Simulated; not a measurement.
# SrVO3 (Pm-3m): converging λ and the resistivity

Aim: find which meshes, smearing and cutoff the coupling and resistivity of SrVO3 (Pm-3m) need.

Calculated with an electronic-structure code; DFT PBE, scalar-relativistic, plane waves, PAW; PAW set soft_1.

The experiments to compare with:

For SrVO3 (polycrystalline), “Band-width control in a perovskite-type 3d1 correlated metal Ca1-xSrxVO3. I. Evolution of the electronic properties and effective mass” (1998, arxiv:cond-mat/9801073) gives, by heat-pulse calorimetry, fit of C/T against T^2 below 14 K: Sommerfeld coefficient γ (electronic specific heat coefficient per mole formula unit, x=1) 8.182 mJ/(mol K²).

## (1) The structure

It takes space group Pm-3m (No. 221, cubic). Conventional cell: a = 3.841 Å, b = 3.841 Å, c = 3.841 Å, α = 90.00°, β = 90.00°, γ = 90.00°. Nearest to Sr lie 12 O at 2.72 Å. V has 6 O at 1.92 Å nearest. O has 2 V at 1.92 Å and 4 Sr at 2.72 Å nearest. Farther neighbours and most contacts between anions are not listed.

Structure file:

```cif
data_structure
_symmetry_space_group_name_H-M 'Pm-3m'
_symmetry_Int_Tables_number 221
_cell_length_a 3.8409
_cell_length_b 3.8409
_cell_length_c 3.8409
_cell_angle_alpha 90.000
_cell_angle_beta 90.000
_cell_angle_gamma 90.000
_cell_volume 56.66
loop_
_atom_site_label
_atom_site_type_symbol
_atom_site_symmetry_multiplicity
_atom_site_Wyckoff_symbol
_atom_site_fract_x
_atom_site_fract_y
_atom_site_fract_z
_atom_site_occupancy
Sr1 Sr 1 b 0.50000 0.50000 0.50000 1
V1 V 1 a 0.00000 0.00000 0.00000 1
O1 O 3 d 0.50000 0.00000 0.00000 1
```

## (2) Relaxing cell and atoms

The structure is brought to rest under this functional.

Input file input.yaml:

```yaml
crystal:
  lattice:
    - [3.8409, 0.0, 0.0]
    - [0.0, 3.8409, 0.0]
    - [0.0, 0.0, 3.8409]
  atoms:
    - { symbol: Sr, position: [0.5, 0.5, 0.5] }
    - { symbol: V, position: [0.0, 0.0, 0.0], spin: 0.42 }
    - { symbol: O, position: [0.5, 0.0, 0.0] }
    - { symbol: O, position: [0.0, 0.5, 0.0] }
    - { symbol: O, position: [0.0, 0.0, 0.5] }
kpoints:
  mp_grid: { grid: [6, 6, 6] }
hamiltonian:
  xc: pbe
  pseudopotentials: { kind: paw, paw: { folder: soft_1 } }
scf:
  occupations: { method: gaussian, width: 0.1 }
output:
  forces: true
  stress: true
  eigenvalues: true
  populations: true
magnetization:
  spin_polarized: true
relax:
  adjacent_minimum: "off"
  f_tol: 0.005
  max_steps: 80
  cell: { stress_tol: 0.05 }
```

Run with:

```bash
$ dft run input.yaml --threads 8 --pin off --max-ram 20480MiB --backend cpu --events-out ev --progress --plain --runs-dir out
```

Numbers of over 12 decimals in the logs are rounded to 6 here.

The log of the run:

```text
[the first part of the log is left out]
  atom   4  O      0.00000000     0.00000000    -0.00000000
  atom   5  O      0.00000000    -0.00000000    -0.00000000
  max |Σ_I F_I| component: 1.22e-29 eV/Å
--- Stress (GPa, compression-positive) ---
        0.002708      -0.000000       0.000000
       -0.000000       0.002708       0.000000
        0.000000       0.000000       0.002708
  P = ⅓ Tr σ = 0.0027 GPa (0.027 kbar)
--- Band table (eV; the first three rows and the last of 40) ---
  k-point 0 ↑: bands = ["-53.8092", "-27.6334", "-27.6334", "-27.6334", "-22.2399", "-7.4031", "-6.2330", "-6.2330", "-4.2448", "-4.2448", "-4.2448", "7.1149", "7.1149", "7.1149", "9.0667", "9.0667", "9.0667", "9.8887", "9.8887", "9.8887", "11.0777", "11.0777", "11.0777", "13.3920", "13.3920", "15.8768"]
  k-point 1 ↑: bands = ["-53.8091", "-27.6409", "-27.6330", "-27.6330", "-22.2325", "-7.4107", "-6.2656", "-6.2223", "-4.2301", "-4.2301", "-4.0702", "6.7394", "7.1022", "7.1022", "8.6416", "8.6416", "8.8336", "9.1100", "9.6955", "9.6955", "11.1038", "11.7255", "11.7255", "13.3963", "14.1920", "16.3322"]
  k-point 2 ↑: bands = ["-53.8090", "-27.6558", "-27.6322", "-27.6322", "-22.2176", "-7.4995", "-6.2010", "-6.1862", "-4.2005", "-4.2005", "-3.7792", "5.9865", "7.0935", "7.0935", "7.9955", "7.9955", "8.1163", "8.4254", "9.5186", "9.5186", "11.1571", "12.6144", "12.6144", "13.4024", "15.2519", "17.3224"]
  k-point 19 ↓: bands = ["-53.3023", "-27.1644", "-27.1644", "-27.1644", "-22.1666", "-6.0572", "-6.0572", "-6.0572", "-4.5408", "-4.5408", "-4.5408", "5.1677", "5.8992", "5.8992", "6.4898", "6.4898", "6.4898", "10.2593", "10.2593", "10.2593", "14.0383", "14.0383", "14.0383", "17.4983", "17.4983", "17.4983"]
--- Relaxed structure (4 steps of the walk, 4 accepted, 2 SCFs on fresh bases) ---
  F+E_penalty+E_count = -8165.28596871 eV   max|allowed force component| = 5.455e-30 eV/Å   (the final SCF, on the basis selected at the relaxed cell)
  cell:  # Å, volume = 57.5464 Å³
    - [3.860759, 0, 0]
    - [0, 3.860759, 0]
    - [0, 0, 3.860759]
  atoms:
    - { symbol: Sr, position: [0.5, 0.5, 0.5] }
    - { symbol: V, position: [0, 0, 0] }
    - { symbol: O, position: [0.5, 0, 0] }
    - { symbol: O, position: [0, 0.5, 0] }
    - { symbol: O, position: [0, 0, 0.5] }
--- Löwdin populations: 5 sites ---
  site symbol       q [e]    m [muB]
     0     Sr      8.2556     0.0004
     1      V     11.7642     0.5146
     2      O      6.8833    -0.0082
     3      O      6.8833    -0.0082
     4      O      6.8833    -0.0082
  spilling = 0.008057 (of n_electrons = 41.000000)
```

Wall time 4.6 s (8 threads of Arm Neoverse V2, shared host); peak memory 0.41 GiB; 28 s of CPU time.

Relaxation path:

| step | energy less that of the first step (eV) | largest force component (eV/Å) | pressure (GPa) | volume (Å³) |
| --- | --- | --- | --- | --- |
| 1 | 0.0000 | 0.0000 | 2.89 | 56.66 |
| 2 | -0.0054 | 0.0000 | 0.52 | 57.36 |
| 3 | -0.0052 | 0.0000 | 0.01 | 57.52 |
| 4 | -0.0078 | 0.0000 | 0.09 | 57.52 |
| 5 | -0.0078 | 0.0000 | 0.00 | 57.55 |
| 6 | -0.0079 | 0.0000 | 0.00 | 57.55 |

The log counts 2 steps on a newly chosen plane-wave basis, not all of them marked here; energy and pressure can jump at such steps.

| conventional cell, symmetrised | before | after | change |
| --- | --- | --- | --- |
| a (Å) | 3.841 | 3.861 | +0.5 % |
| b (Å) | 3.841 | 3.861 | +0.5 % |
| c (Å) | 3.841 | 3.861 | +0.5 % |
| volume (Å³/atom) | 11.33 | 11.51 | +1.6 % |

Final coordinates:

```xyz
5
Lattice="3.8608 0.0000 0.0000 0.0000 3.8608 0.0000 0.0000 0.0000 3.8608" Properties=species:S:1:pos:R:3 pbc="T T T"
Sr    1.9304    1.9304    1.9304
V     0.0000    0.0000    0.0000
O     1.9304    0.0000    0.0000
O     0.0000    1.9304    0.0000
O     0.0000    0.0000    1.9304
```

This step gave:

| Item | Value |
| --- | --- |
| magnetization | 0.4965 μB |
| absolute magnetization | 0.5322 μB |
| site moments | 8.72e-4, 0.3840, -0.005070, -0.005070, -0.005070 μB |
| pressure | 0.002708 GPa |
| volume per atom | 11.51 Å³/atom |
| metallic on mesh | yes |
| gap on the k-mesh | 0 eV |

The largest force is now zero by symmetry and the largest stress component 0.0027 GPa, small enough for phonons.

## (3) Resistivity: k mesh 8×8×8

The k mesh carries the ground state and the response; it alone departs from the middle rung (q 2×2×2, k 6×6×6, scattering 8×8×8, Methfessel–Paxton 0.2 eV or Gaussian 0.15 eV for a magnet, default cutoff).

Input file input.yaml:

```yaml
crystal:
  lattice:
    - [3.8607585931, 0.0, 0.0]
    - [0.0, 3.8607585931, 0.0]
    - [0.0, 0.0, 3.8607585931]
  atoms:
    - { symbol: Sr, position: [0.5, 0.5, 0.5] }
    - { symbol: V, position: [0.0, 0.0, 0.0], spin: 0.42 }
    - { symbol: O, position: [0.5, 0.0, 0.0] }
    - { symbol: O, position: [0.0, 0.5, 0.0] }
    - { symbol: O, position: [0.0, 0.0, 0.5] }
kpoints:
  mp_grid: { grid: [8, 8, 8] }
hamiltonian:
  xc: pbe
  pseudopotentials: { kind: paw, paw: { folder: soft_1 } }
scf:
  occupations: { method: gaussian, width: 0.15 }
output:
  eigenvalues: true
  populations: true
magnetization:
  spin_polarized: true
phonons:
  method: dfpt
  qmesh: [2, 2, 2]
  temperatures: { t_max: 1000, t_step: 50 }
  qpath:
    path:
      - [[0.0, 0.0, 0.0], [0.0, 0.5, 0.0], [0.5, 0.5, 0.0], [0.0, 0.0, 0.0], [0.5, 0.5, 0.5], [0.0, 0.5, 0.0]]
      - [[0.5, 0.5, 0.5], [0.5, 0.5, 0.0]]
    npoints: 10
  electrical_resistivity:
    mesh: [8, 8, 8]
    temperatures: [20.0, 50.0, 80.0, 100.0, 150.0, 200.0, 273.0, 300.0, 400.0, 500.0, 600.0, 800.0]
```

The log of the run:

```text
[...]
Crystal: 5 atoms, lattice volume = 57.546 Å³
Basis set: ecut = 420 eV, 1141 PW (Γ), exchange–correlation on 54×54×54 points (8 copies of the dense FFT grid, shifted against one another)
Bands: 26, of which v1, the nominal top of the filled ones, is band 21 counted from 1 (20 counted from 0)
Symmetry: 48 space group operations
[...]
k-points: 35 of 512
[...]
Starting moments: Σ|m| = 0.42 μB on 1 of 5 sites
[...]
SCF 1 converged in 17 iterations: F = -8165.298281 eV  dr2 = 2.88e-12
[...]
Starting moments: Σ|m| = 3 μB on 1 of 5 sites
SCF 2 converged in 37 iterations: F = -8165.298281 eV  dr2 = 1.27e-10
[...]
Stability of the state it starts from, as read at its close in the collinear treatment: not read negative (Ritz values of 1 − χ₀K, real part plus size of imaginary part, from 0.026 to 0.063, by its mixing steps under the symmetry group of the SCF that read it); its run was given moments
iter 1 solved again at ethr=1.89e-6 eV; its pass at ethr=3.10e-3 eV (dr2=7.74e-4 eV) is discarded
SCF iter   1: F=—  HF=-8165.298284 eV  |F-HF|=—  |Δ(HF+E_count)|=         —  Δρ=8.55e-7 (↑8.55e-7 ↓8.55e-7)  dr2=2.15e-9  dr2_m=0.00e0  M=0.000 μB ∫|m|=0.000 μB  β_m=0.30  ethr=1.89e-6  ⟨swp⟩=3.7  Hψ=6918  notcnv=0
eigensolver tolerance schedule: the retry pair's looser diagonalisation over-reported the residual by 359360.34 of it (diagonalisation noise at an unbounded share of the residual, at the tolerance the schedule requests for it); recorded, not acted on — ethr = c·dr2/N_el stays at c = 1.0e-1
[...]
spin=Collinear: Resta preconditioning applied to the charge; magnetization (m = ρ↑ − ρ↓) channel mixes plain (no charge-response kernel on spin).
SCF iter   2: F=—  HF=-8165.298281 eV  |F-HF|=—  |Δ(HF+E_count)|=   2.86e-6  Δρ=3.55e-7 (↑3.55e-7 ↓3.55e-7)  dr2=2.96e-10  dr2_m=0.00e0  M=0.000 μB ∫|m|=0.000 μB  β_m=0.26  ethr=5.26e-12  ⟨swp⟩=4.9  Hψ=3115  notcnv=0
[...]
SCF iter   7: F=-8165.298281 eV  HF=-8165.298281 eV  |F-HF|=2.73e-12  |Δ(HF+E_count)|=  2.73e-12  Δρ=5.21e-8 (↑5.21e-8 ↓5.21e-8)  dr2=7.91e-12  dr2_m=0.00e0  M=0.000 μB ∫|m|=0.000 μB  ethr=1.00e-12  ⟨swp⟩=4.0  Hψ=3396  notcnv=0
SCF 3 converged in 7 iterations: F = -8165.298281 eV  dr2 = 7.91e-12
[...]
SCF iter  10: F=-8165.298281 eV  HF=-8165.298281 eV  |F-HF|=9.09e-13  |Δ(HF+E_count)|=  2.73e-12  Δρ=7.93e-9 (↑7.93e-9 ↓7.93e-9)  dr2=8.49e-14  dr2_m=0.00e0  M=0.000 μB ∫|m|=0.000 μB  ethr=1.00e-12  ⟨swp⟩=2.0  Hψ=2253  notcnv=0
SCF 4 converged in 10 iterations: F = -8165.298281 eV  dr2 = 8.49e-14
phonons: the bands overlap, so this run is a metal and interpolates without the dipole-dipole term. If the crystal is really an insulator or semiconductor, its LO-TO splitting is missing
NSCF: frozen V_eff on 35 k-points
[...]
DFPT response loops at q = (0, 0, 0) (fractional): preconditioner auto → Kerker (q_TF=auto, 2.578 Å⁻¹) (partly filled bands, converged f_vac=0.001); β = 1.00, the filter's whole step (`scf.mixing.beta` (0.30) is not read by the response loops under this deck's `scf.mixing.preconditioner`; to damp them name `kerker` or `kerker_dos`, under which they read `scf.mixing.beta`, and type it under 1.00, their step now; both keys bind the ground state too); Broyden in place of MSR1
[...]
SCF iter   7: F=-8165.298281 eV  HF=-8165.298281 eV  |F-HF|=8.19e-12  |Δ(HF+E_count)|=  2.73e-12  Δρ=5.30e-8 (↑5.30e-8 ↓5.30e-8)  dr2=8.01e-12  dr2_m=0.00e0  M=0.000 μB ∫|m|=0.000 μB  ethr=1.00e-12  ⟨swp⟩=1.1  Hψ=1964  notcnv=0
SCF 5 converged in 7 iterations: F = -8165.298281 eV  dr2 = 8.01e-12
[...]
SCF converged after 7 iterations
Magnetization: 0.0000 μB (20.5000 up, 20.5000 down)
Absolute magnetization: 0.0000 μB (∫|ρ↑−ρ↓|)
[...]
Per-site moments (μB) at R_I (Å): [(0.0, 1.126112), (0.0, 0.796281), (0.0, 0.796281), (0.0, 0.796281), (0.0, 0.796281)]
Free energy (F): -8165.298281 eV
[...]
Internal energy: -8165.274932 eV  (E = F + TS)
E sigma→0 (E₀):  -8165.286606 eV
Entropy (-TS):   -0.023350 eV (-4.670 meV/atom)
Fermi energy:    12.369102 eV
[...]
--- Band table (eV; the first three rows and the last of 70) ---
  k-point 0 ↑: bands = [... 17 lower, 9.8789, 9.8789, 9.8789, 11.3544, 11.3544, 11.3544, 13.5280, 13.5280, ... 1 higher]
  k-point 1 ↑: bands = [... 17 lower, 9.3919, 9.7538, 9.7538, 11.3709, 11.7377, 11.7377, 13.5308, 14.0239, ... 1 higher]
  k-point 2 ↑: bands = [... 17 lower, 8.6141, 9.5933, 9.5933, 11.4113, 12.4343, 12.4343, 13.5359, 14.8907, ... 1 higher]
  k-point 34 ↓: bands = [... 17 lower, 10.2550, 10.2550, 10.2550, 13.7777, 13.7777, 13.7777, 17.4837, 17.4837, ... 1 higher]
--- Phonons (Γ-DFPT): 4 representative perturbations + reference (Σ response iterations 16) ---
  ASR residual: 1.367e-4 → 0.000e0 eV/Å²; symmetrization residual: 5.010e-7 eV/Å²
  ASR residual per site (eV/Å²): 3.79e-5 1.37e-4 2.68e-5 2.68e-5 2.68e-5
  Γ frequencies (cm⁻¹): 0.00 0.00 0.00 152.21 152.21 152.21 315.93 315.93 315.93 328.73 328.73 328.73 540.16 540.16 540.16
--- Phonons (arbitrary-q DFPT): 4 irreducible q on the 2×2×2 mesh ---
  q = [0.0000, 0.0000, 0.0000] (star 1, of the zone-centre solve; hermiticity 8.14e-8, symmetrization 8.97e-13): -0.00 -0.00 0.00 152.21 152.21 152.21 315.93 315.93 315.93 328.73 328.73 328.73 540.16 540.16 540.16
  q = [0.0000, 0.0000, -0.5000] (star 3, 9 solved perturbations in 975 linear systems a pass and spin channel, the states on 125 of 512 k-point pairs; hermiticity 3.30e-8, symmetrization 5.20e-13): 109.18 109.18 157.45 157.45 159.11 243.90 313.16 313.16 343.31 343.31 348.81 506.44 506.44 523.13 544.13
[...]
sum rule: each row above includes the acoustic sum rule's correction from the zone centre's row sums; it moved no ω² by more than (0.85 cm⁻¹)²
  mesh force constants: q→R imaginary residual 1.55e-17; ASR residual 1.367e-4 → 0.000e0 eV/Å²; symmetrization residual 1.421e-14 eV/Å²
  interpolated dispersion: 62 rows × 15 modes
  density of states and harmonic sums: on the 16×16×16 q-mesh, interpolated from the force constants of a 2×2×2 supercell (no non-analytic term)
  largest difference from the sums on the solved wave vectors: F 5.46e-2 eV, S 8.69e-5 and C_V 3.22e-5 eV/K
  zero-point energy: 0.295842 eV/cell   skipped modes (ω ≤ 0): 3   left out of the sums: 4.88e-5 of the cell's modes: C_V's classical limit lies that fraction below 3 k_B per atom; for a crystal, a wire or a layer, F and S can be off by more, and a phonons.interpolated_qmesh denser along its periods is the remedy for the sampling
--- Electrical resistivity: potentials and phonons of a 2×2×2 supercell ---
  scattering by harmonic phonons alone, with no dipole-dipole term; scattering by other electrons, impurities, surfaces and spin disorder is left out, and so is spin–orbit coupling
  the resistivity is that of a variational response, whose dependence on the energy is improved iteratively
  at the Fermi level of each mesh (of a tensor a third of its trace):
           mesh   spin    states/(eV spin)  plasma energy (eV)         λ      λ_tr    ħω_log (meV)
          8×8×8     up              0.8643              2.7815    0.2958    0.3622          31.180
          8×8×8   down              0.8643              2.7815    0.2958    0.3622          31.180
          4×4×4     up              1.0082              2.7005    0.3100    0.3594          32.096
          4×4×4   down              1.0082              2.7005    0.3100    0.3594          32.096
  resistivity on the deck's mesh, µΩ·cm:
     T (K)       trace/3  mesh converged            xx            yy            zz    lowest order   relaxation time
     20.00     3.8830e-3              no     3.8830e-3     3.8830e-3     3.8830e-3       1.3018e-2         4.4098e-3
     50.00     4.4644e-1              no     4.4644e-1     4.4644e-1     4.4644e-1       6.7671e-1         4.0013e-1
     80.00      1.7772e0              no      1.7772e0      1.7772e0      1.7772e0        2.1979e0          1.4825e0
    100.00      3.0259e0              no      3.0259e0      3.0259e0      3.0259e0        3.5873e0          2.5190e0
    150.00      7.1247e0             yes      7.1248e0      7.1247e0      7.1247e0        7.9721e0          5.9633e0
    200.00      1.2070e1             yes      1.2070e1      1.2070e1      1.2070e1        1.3019e1          1.0098e1
    273.00      1.9762e1             yes      1.9762e1      1.9762e1      1.9762e1        2.0693e1          1.6461e1
    300.00      2.2621e1              no      2.2621e1      2.2621e1      2.2621e1        2.3540e1          1.8815e1
    400.00      3.3068e1              no      3.3068e1      3.3068e1      3.3068e1        3.4014e1          2.7393e1
    500.00      4.3316e1              no      4.3316e1      4.3316e1      4.3315e1        4.4396e1          3.5781e1
    600.00      5.3459e1             yes      5.3459e1      5.3459e1      5.3459e1        5.4746e1          4.4054e1
    800.00      7.3677e1             yes      7.3677e1      7.3677e1      7.3677e1        7.5476e1          6.0445e1
  mean free path at 20 K (of a tensor a third of its trace): 43893 nm by what each carries, 36350 by the Fermi surface alone
  Hall coefficient in a weak field at 20 K (a third of the trace): -3.098e-10 m³/C (as a tensor it moves by 12.0 % between the two finest meshes); by each state's relaxation time: -3.015e-10 m³/C; by a constant relaxation time: -2.597e-10 m³/C
[...]
the resistivity times a path that all electrons share, by the Fermi surface of the deck's mesh alone (a third of the trace): 1.411e-15 Ω·m²
  not converged in the mesh (λ; the resistivity at 20 K by 8.98 %; the resistivity at 50 K by 2.70 %; the resistivity at 80 K by 3.59 %; the resistivity at 100 K by 2.71 %; the resistivity at 300 K by 2.16 %; the resistivity at 400 K by 2.38 %; the resistivity at 500 K by 2.20 %): between neighbouring meshes, the two finest first, λ moves by 4.78 %, λ_tr by 0.77 % and the resistivity by up to 8.98 %; an estimate, no bound, puts it up to 2.8e-7 % above the Boltzmann equation's exact value after up to 6 iterations (at most 30 are made, fewer where the estimate is under 1.0e-6 % of each spin channel's own resistivity)
  vibrations of 8 cells: unjudged by the run; compare a larger repeat
  the changes of the potential over all sites missed a rigid shift's by 0.00 % (the site terms' by 0.00 %)
  at the force constants' own smearing the fine mesh and the k-points of their solves give squared frequencies that differ by 6.5 % of the larger at the most, at (0, 0, -0.5)
--- Löwdin populations: 5 sites ---
  site symbol       q [e]    m [muB]
     0     Sr      8.2551     0.0000
     1      V     11.7736     0.0000
     2      O      6.8807     0.0000
     3      O      6.8807     0.0000
     4      O      6.8807     0.0000
  spilling = 0.008025 (of n_electrons = 41.000000)
```

It took 3.2 min on 8 threads; peak memory 3.7 GiB.

Numbers from this step:

- zero point energy: 0.2958 eV/cell
- share of imaginary modes in the plain interpolation between solved wavevectors: 0
- highest frequency, solved or plainly interpolated: 716.1 cm⁻¹
- Debye temperature (second moment): 660 K
- resistivity at 300 K: 22.62 μΩ cm
- resistivity times mean free path: 14.11, 14.11, 14.11 × 10⁻¹⁶ Ω m² (xx, yy, zz)
- coupling constant λ, spin up: 0.2958
- coupling constant λ, spin down: 0.2958
- log mean phonon energy ħω_log, spin up: 31.18 meV
- log mean phonon energy ħω_log, spin down: 31.18 meV
- density of states at the Fermi level, spin up: 0.8643 states/eV a spin and cell
- density of states at the Fermi level, spin down: 0.8643 states/eV a spin and cell
- transport coupling constant λ_tr, spin up: 0.3622, 0.3622, 0.3622 (xx, yy, zz)
- transport coupling constant λ_tr, spin down: 0.3622, 0.3622, 0.3622 (xx, yy, zz)
- Drude plasma energy, spin up: 2.781, 2.781, 2.781 eV (xx, yy, zz)
- Drude plasma energy, spin down: 2.781, 2.781, 2.781 eV (xx, yy, zz)

Solved on the 2×2×2 mesh alone; all other wavevectors are interpolated. The phonon branches at the labelled points (cm⁻¹):

| point | branch 1 | branch 2 | branch 3 | branch 4 | branch 12 | branch 13 | branch 14 | branch 15 |
| --- | --- | --- | --- | --- | --- | --- | --- | --- |
| Γ | 0 | 0 | 0 | 152 | 329 | 540 | 540 | 540 |
| halfway | 80 | 80 | 121 | 157 | 419 | 525 | 525 | 551 |
| X | 109 | 109 | 158 | 158 | 506 | 506 | 523 | 544 |
| halfway | 100 | 108 | 120 | 169 | 485 | 485 | 505 | 602 |
| M | 108 | 109 | 109 | 130 | 453 | 474 | 480 | 645 |
| halfway | 71 | 98 | 127 | 166 | 440 | 505 | 507 | 580 |
| Γ | 0 | 0 | 0 | 152 | 329 | 540 | 540 | 540 |
| halfway | 102 | 102 | 107 | 200 | 445 | 501 | 501 | 608 |
| R | 117 | 117 | 117 | 140 | 460 | 533 | 533 | 716 |
| halfway | 99 | 118 | 127 | 207 | 492 | 494 | 494 | 638 |
| X | 109 | 109 | 158 | 158 | 506 | 506 | 523 | 544 |
| jump to R | 117 | 117 | 117 | 140 | 460 | 533 | 533 | 716 |
| halfway | 124 | 125 | 126 | 126 | 470 | 500 | 504 | 678 |
| M | 108 | 109 | 109 | 130 | 453 | 474 | 480 | 645 |

One curve a spin channel. Eliashberg function α²F against phonon energy:

| phonon energy (meV) | α²F up = α²F down | α²F tr up = α²F tr down |
| --- | --- | --- |
| 2.5 | 0 | 0 |
| 5.0 | 6.9e-5 | 0 |
| 7.5 | 5.6e-4 | 1.3e-4 |
| 10.0 | 0.00230 | 0.00105 |
| 12.5 | 0.116 | 0.161 |
| 15.0 | 0.0969 | 0.127 |
| 17.5 | 0.00572 | 0.00569 |
| 20.0 | 0.0115 | 0.0116 |
| 22.5 | 0.0418 | 0.0423 |
| 25.0 | 0.100 | 0.119 |
| 27.5 | 0.0729 | 0.0801 |
| 30.0 | 0.0920 | 0.125 |
| 32.5 | 0.0957 | 0.130 |
| 35.0 | 0.0618 | 0.0831 |
| 37.5 | 0.0404 | 0.0452 |
| 40.0 | 0.0830 | 0.101 |
| 42.5 | 0.184 | 0.161 |
| 45.0 | 0.132 | 0.139 |
| 47.5 | 0.122 | 0.105 |
| 50.0 | 0.131 | 0.146 |
| 52.5 | 0.122 | 0.154 |
| 55.0 | 0.110 | 0.138 |
| 57.5 | 0.0895 | 0.116 |
| 60.0 | 0.0741 | 0.105 |
| 62.5 | 0.102 | 0.167 |
| 65.0 | 0.0747 | 0.0991 |
| 67.5 | 2.3e-4 | 1.0e-4 |
| 70.0 | 0.0133 | 0.0164 |
| 72.5 | 0.0375 | 0.0553 |
| 75.0 | 0.0409 | 0.0614 |
| 77.5 | 0.0380 | 0.0584 |
| 80.0 | 0.0334 | 0.0548 |
| 82.5 | 0.0129 | 0.0208 |
| 85.0 | 0.00449 | 0.00709 |
| 87.5 | 3.9e-4 | 6.7e-4 |

[end of part 1 of 7]

[Logs are printed without paths, hosts, clocks, repeated set-up lines and the standing remarks that a program may print on its own settings, such as how far it seeks lower states.]

[Hosts, paths, dates, database ids (printed as entryN), source tags and the programs' standing remarks are cut or masked in the printed files.]
